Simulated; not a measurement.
# Bi2Se3 (R-3m): bands and screening cutoff converge together, part 2 of 2

Wanted: the G0W0 gap of Bi2Se3 (R-3m) over a grid of bands and cutoffs.

G0W0 on PBE, plane waves, PAW; PAW set soft_1. Known limits of the many-body steps: not at the basis limit; model gap, bands may invert with spin-orbit coupling; no spin-orbit coupling.

So far. Step 7 (633 empty bands, screening to 150 eV): The G0W0 gap on the mesh is 0.795 eV.

### Step 8. 1124 empty bands, screening to 220 eV

The input, input.yaml:

```yaml
crystal:
  lattice:
    - [2.0956832629, 1.209943296, 9.9762290674]
    - [-2.0956832629, 1.209943296, 9.9762290674]
    - [0.0, -2.419886592, 9.9762290674]
  atoms:
    - { symbol: Bi, position: [0.398435, 0.398435, 0.398435] }
    - { symbol: Bi, position: [0.601565, 0.601565, 0.601565] }
    - { symbol: Se, position: [0.0, 0.0, 0.0] }
    - { symbol: Se, position: [0.215715, 0.215715, 0.215715] }
    - { symbol: Se, position: [0.784285, 0.784285, 0.784285] }
kpoints:
  mp_grid: { grid: [4, 4, 4] }
hamiltonian:
  xc: pbe
  pseudopotentials: { kind: paw, paw: { folder: soft_1 } }
scf:
  occupations: { method: fixed }
gw:
  n_empty_bands: 1124
  ecut_chi: 220
  qp_bands: [v2, c2]
  qp_kpoints: band_edges
  screening: { model: contour_deformation }
```

Run with:

```console
$ dft run input.yaml --threads 2 --pin off --max-ram 92160MiB --backend cuda --events-out ev --progress --plain --runs-dir out --devices 1 --max-vram 13GiB
```

Numbers of over 12 decimals in the logs are rounded to 6 here.

Output:

```text
GPUs: using 1 of 1 available (devices: 1).
[...]
GPU FFT provider: cuFFT
GPU libraries: cuBLAS 13.8.2, cuFFT 12.4.0, cuSOLVER 12.3.4
Crystal: 5 atoms, lattice volume = 151.778 Å³
Basis set: ecut = 420 eV, 2901 PW (Γ)
Bands: 47, of which v1, the nominal top of the filled ones, is band 39 counted from 1 (38 counted from 0)
Symmetry: 12 space group operations
[...]
k-points: 13 of 64
[...]
1    41      9.8519   -10.3907    -3.6331   -13.9146  0.7579     9.7427     9.7427  root
[...]
12    38      6.6465   -16.9389     1.7361   -14.6223  0.7208     6.0304     6.0660  root
    12    39      7.3480   -16.1694     0.8642   -14.8078  0.7321     6.8186     6.8505  root
    12    40      8.4014   -10.0213    -3.2200   -13.0661  0.7535     8.2269     8.2262  root
    12    41      9.5371   -10.0808    -3.5438   -13.5272  0.7508     9.4400     9.4397  root
[key lines of the parts left out:]
SCF converged after 10 iterations
Free energy (F): -41207.697477 eV
Fermi energy:    7.685369 eV
```

Elapsed: 2.7 min, on 1 × NVIDIA H100 80GB HBM3 (shared by 6 runs) with 2 threads of AMD EPYC 7R13 (Zen 3), shared host; peak memory 4.5 GiB.

The G0W0 gap on the mesh is 0.782 eV.

### Step 9. 344 empty bands, screening to 300 eV

Changes to input.yaml since step 8:

```diff
@@ -19,4 +19,4 @@
 gw:
-  n_empty_bands: 1124
-  ecut_chi: 220
+  n_empty_bands: 344
+  ecut_chi: 300
   qp_bands: [v2, c2]
```

Output:

```text
GPUs: using 1 of 1 available (devices: 1).
[...]
GPU FFT provider: cuFFT
GPU libraries: cuBLAS 13.8.2, cuFFT 12.4.0, cuSOLVER 12.3.4
Crystal: 5 atoms, lattice volume = 151.778 Å³
Basis set: ecut = 420 eV, 2901 PW (Γ)
Bands: 47, of which v1, the nominal top of the filled ones, is band 39 counted from 1 (38 counted from 0)
Symmetry: 12 space group operations
[...]
k-points: 13 of 64
[...]
10    41      9.9362   -10.4362    -3.4019   -13.9387  0.7512    10.0368    10.0367  root
    12    38      6.6465   -16.9389     1.8692   -14.6223  0.7208     6.2244     6.1991  root ?
    12    39      7.3480   -16.1694     1.0375   -14.8078  0.7323     7.0271     7.0239  root ?
    12    40      8.4014   -10.0213    -3.0380   -13.0661  0.7537     8.4082     8.4082  root
    12    41      9.5371   -10.0808    -3.3692   -13.5272  0.7510     9.6144     9.6142  root
[key lines of the parts left out:]
SCF converged after 10 iterations
Free energy (F): -41207.697477 eV
Fermi energy:    7.685369 eV
```

It took 75 s on 1 × NVIDIA H100 80GB HBM3 (shared by 6 runs) with 2 threads; peak memory 7.6 GiB.

The G0W0 gap on the mesh is 0.760 eV.

### Step 10. 1790 empty bands, screening to 300 eV

Changes to input.yaml since step 9:

```diff
@@ -19,3 +19,3 @@
 gw:
-  n_empty_bands: 344
+  n_empty_bands: 1790
   ecut_chi: 300
```

Output:

```text
GPUs: using 1 of 1 available (devices: 1).
[...]
GPU FFT provider: cuFFT
GPU libraries: cuBLAS 13.8.2, cuFFT 12.4.0, cuSOLVER 12.3.4
Crystal: 5 atoms, lattice volume = 151.778 Å³
Basis set: ecut = 420 eV, 2901 PW (Γ)
Bands: 47, of which v1, the nominal top of the filled ones, is band 39 counted from 1 (38 counted from 0)
Symmetry: 12 space group operations
[...]
k-points: 13 of 64
[...]
1    41      9.8519   -10.3907    -3.6707   -13.9146  0.7581     9.7048     9.7051  root
[...]
12    38      6.6465   -16.9389     1.6866   -14.6223  0.7207     5.9838     6.0165  root
    12    39      7.3480   -16.1694     0.8090   -14.8078  0.7320     6.7709     6.7954  root
    12    40      8.4014   -10.0213    -3.2558   -13.0661  0.7533     8.1914     8.1903  root
    12    41      9.5371   -10.0808    -3.5731   -13.5272  0.7507     9.4108     9.4104  root
[key lines of the parts left out:]
SCF converged after 10 iterations
Free energy (F): -41207.697477 eV
Fermi energy:    7.685369 eV
```

It took 5.1 min on 1 × NVIDIA H100 80GB HBM3 (shared by 6 runs) with 2 threads; peak memory 8.9 GiB.

The G0W0 gap on the mesh is 0.809 eV.

### Step 11. The grid

Start PBE, 4×4×4 mesh. Times are wall times on 1 × NVIDIA H100 80GB HBM3 (shared by 6 runs) with 2 threads of AMD EPYC 7R13 (Zen 3), shared host, good to a factor of about two.

```csv
cutoff (eV),plane waves at q = 0,bands summed,gap (eV),Σc valence (eV),Σc conduction (eV),time
50,137,160,0.622,1.18,-2.65,19 s
50,137,672,0.610,0.95,-2.88,86 s
100,341,383,0.723,0.78,-2.95,78 s
100,341,1829,0.761,0.63,-3.06,4.3 min
150,619,160,0.691,1.10,-2.65,35 s
150,619,672,0.795,0.59,-3.07,65 s
220,1123,1163,0.782,0.53,-3.13,2.7 min
300,1787,383,0.760,0.72,-2.96,75 s
300,1787,1829,0.809,0.47,-3.17,5.1 min
```

### Step 12. Results

```json
{
 "160 bands, 50 eV": "0.622 eV",
 "672 bands, 50 eV": "0.610 eV",
 "383 bands, 100 eV": "0.723 eV",
 "1829 bands, 100 eV": "0.761 eV",
 "160 bands, 150 eV": "0.691 eV",
 "672 bands, 150 eV": "0.795 eV",
 "1163 bands, 220 eV": "0.782 eV",
 "383 bands, 300 eV": "0.760 eV",
 "1829 bands, 300 eV": "0.809 eV",
 "mesh and start": "4×4×4, PBE"
}
```

What this shows: At 50 eV, going from 160 to 672 bands moves the gap by −0.01 eV. At 100 eV, going from 383 to 1829 bands moves the gap by +0.04 eV. At 150 eV, going from 160 to 672 bands moves the gap by +0.10 eV. At 300 eV, going from 383 to 1829 bands moves the gap by +0.05 eV. At 160 bands, raising the cutoff from 50 to 150 eV moves it by +0.07 eV. At 672 bands, raising the cutoff from 50 to 150 eV moves it by +0.18 eV. At 383 bands, raising the cutoff from 100 to 300 eV moves it by +0.04 eV. At 1829 bands, raising the cutoff from 100 to 300 eV moves it by +0.05 eV. Gaps are over the mesh's points; an edge off the mesh would be missed. A low cutoff hides what high bands add, so a band series at one cutoff can look settled before the gap is. Where an edge is built on 6p states of lead, bismuth or thallium, scalar-relativistic gaps usually stand too wide, by a few tenths to over one eV. With atoms this heavy and so narrow a gap, spin-orbit coupling can invert the bands. These scalar-relativistic gaps are then model values, not to be set against experiment, and a spin-orbit change taken from DFT can't simply be added.

[Paths, hosts, dates, memory and timing lines, banners, echoed tables and standing remarks are left out of the program output.]

[Logs are printed without paths, hosts, clocks, repeated set-up lines and the standing remarks that a program may print on its own settings, such as how far it seeks lower states.]

[Runs of the session that timed out or met a known fault of the program may be left out.]

[Cells called generated may have been cut or substituted from an entry of the Crystallography Open Database or the Materials Project.]

[Hosts, paths, dates, database ids (printed as entryN), source tags and the programs' standing remarks are cut or masked in the printed files.]
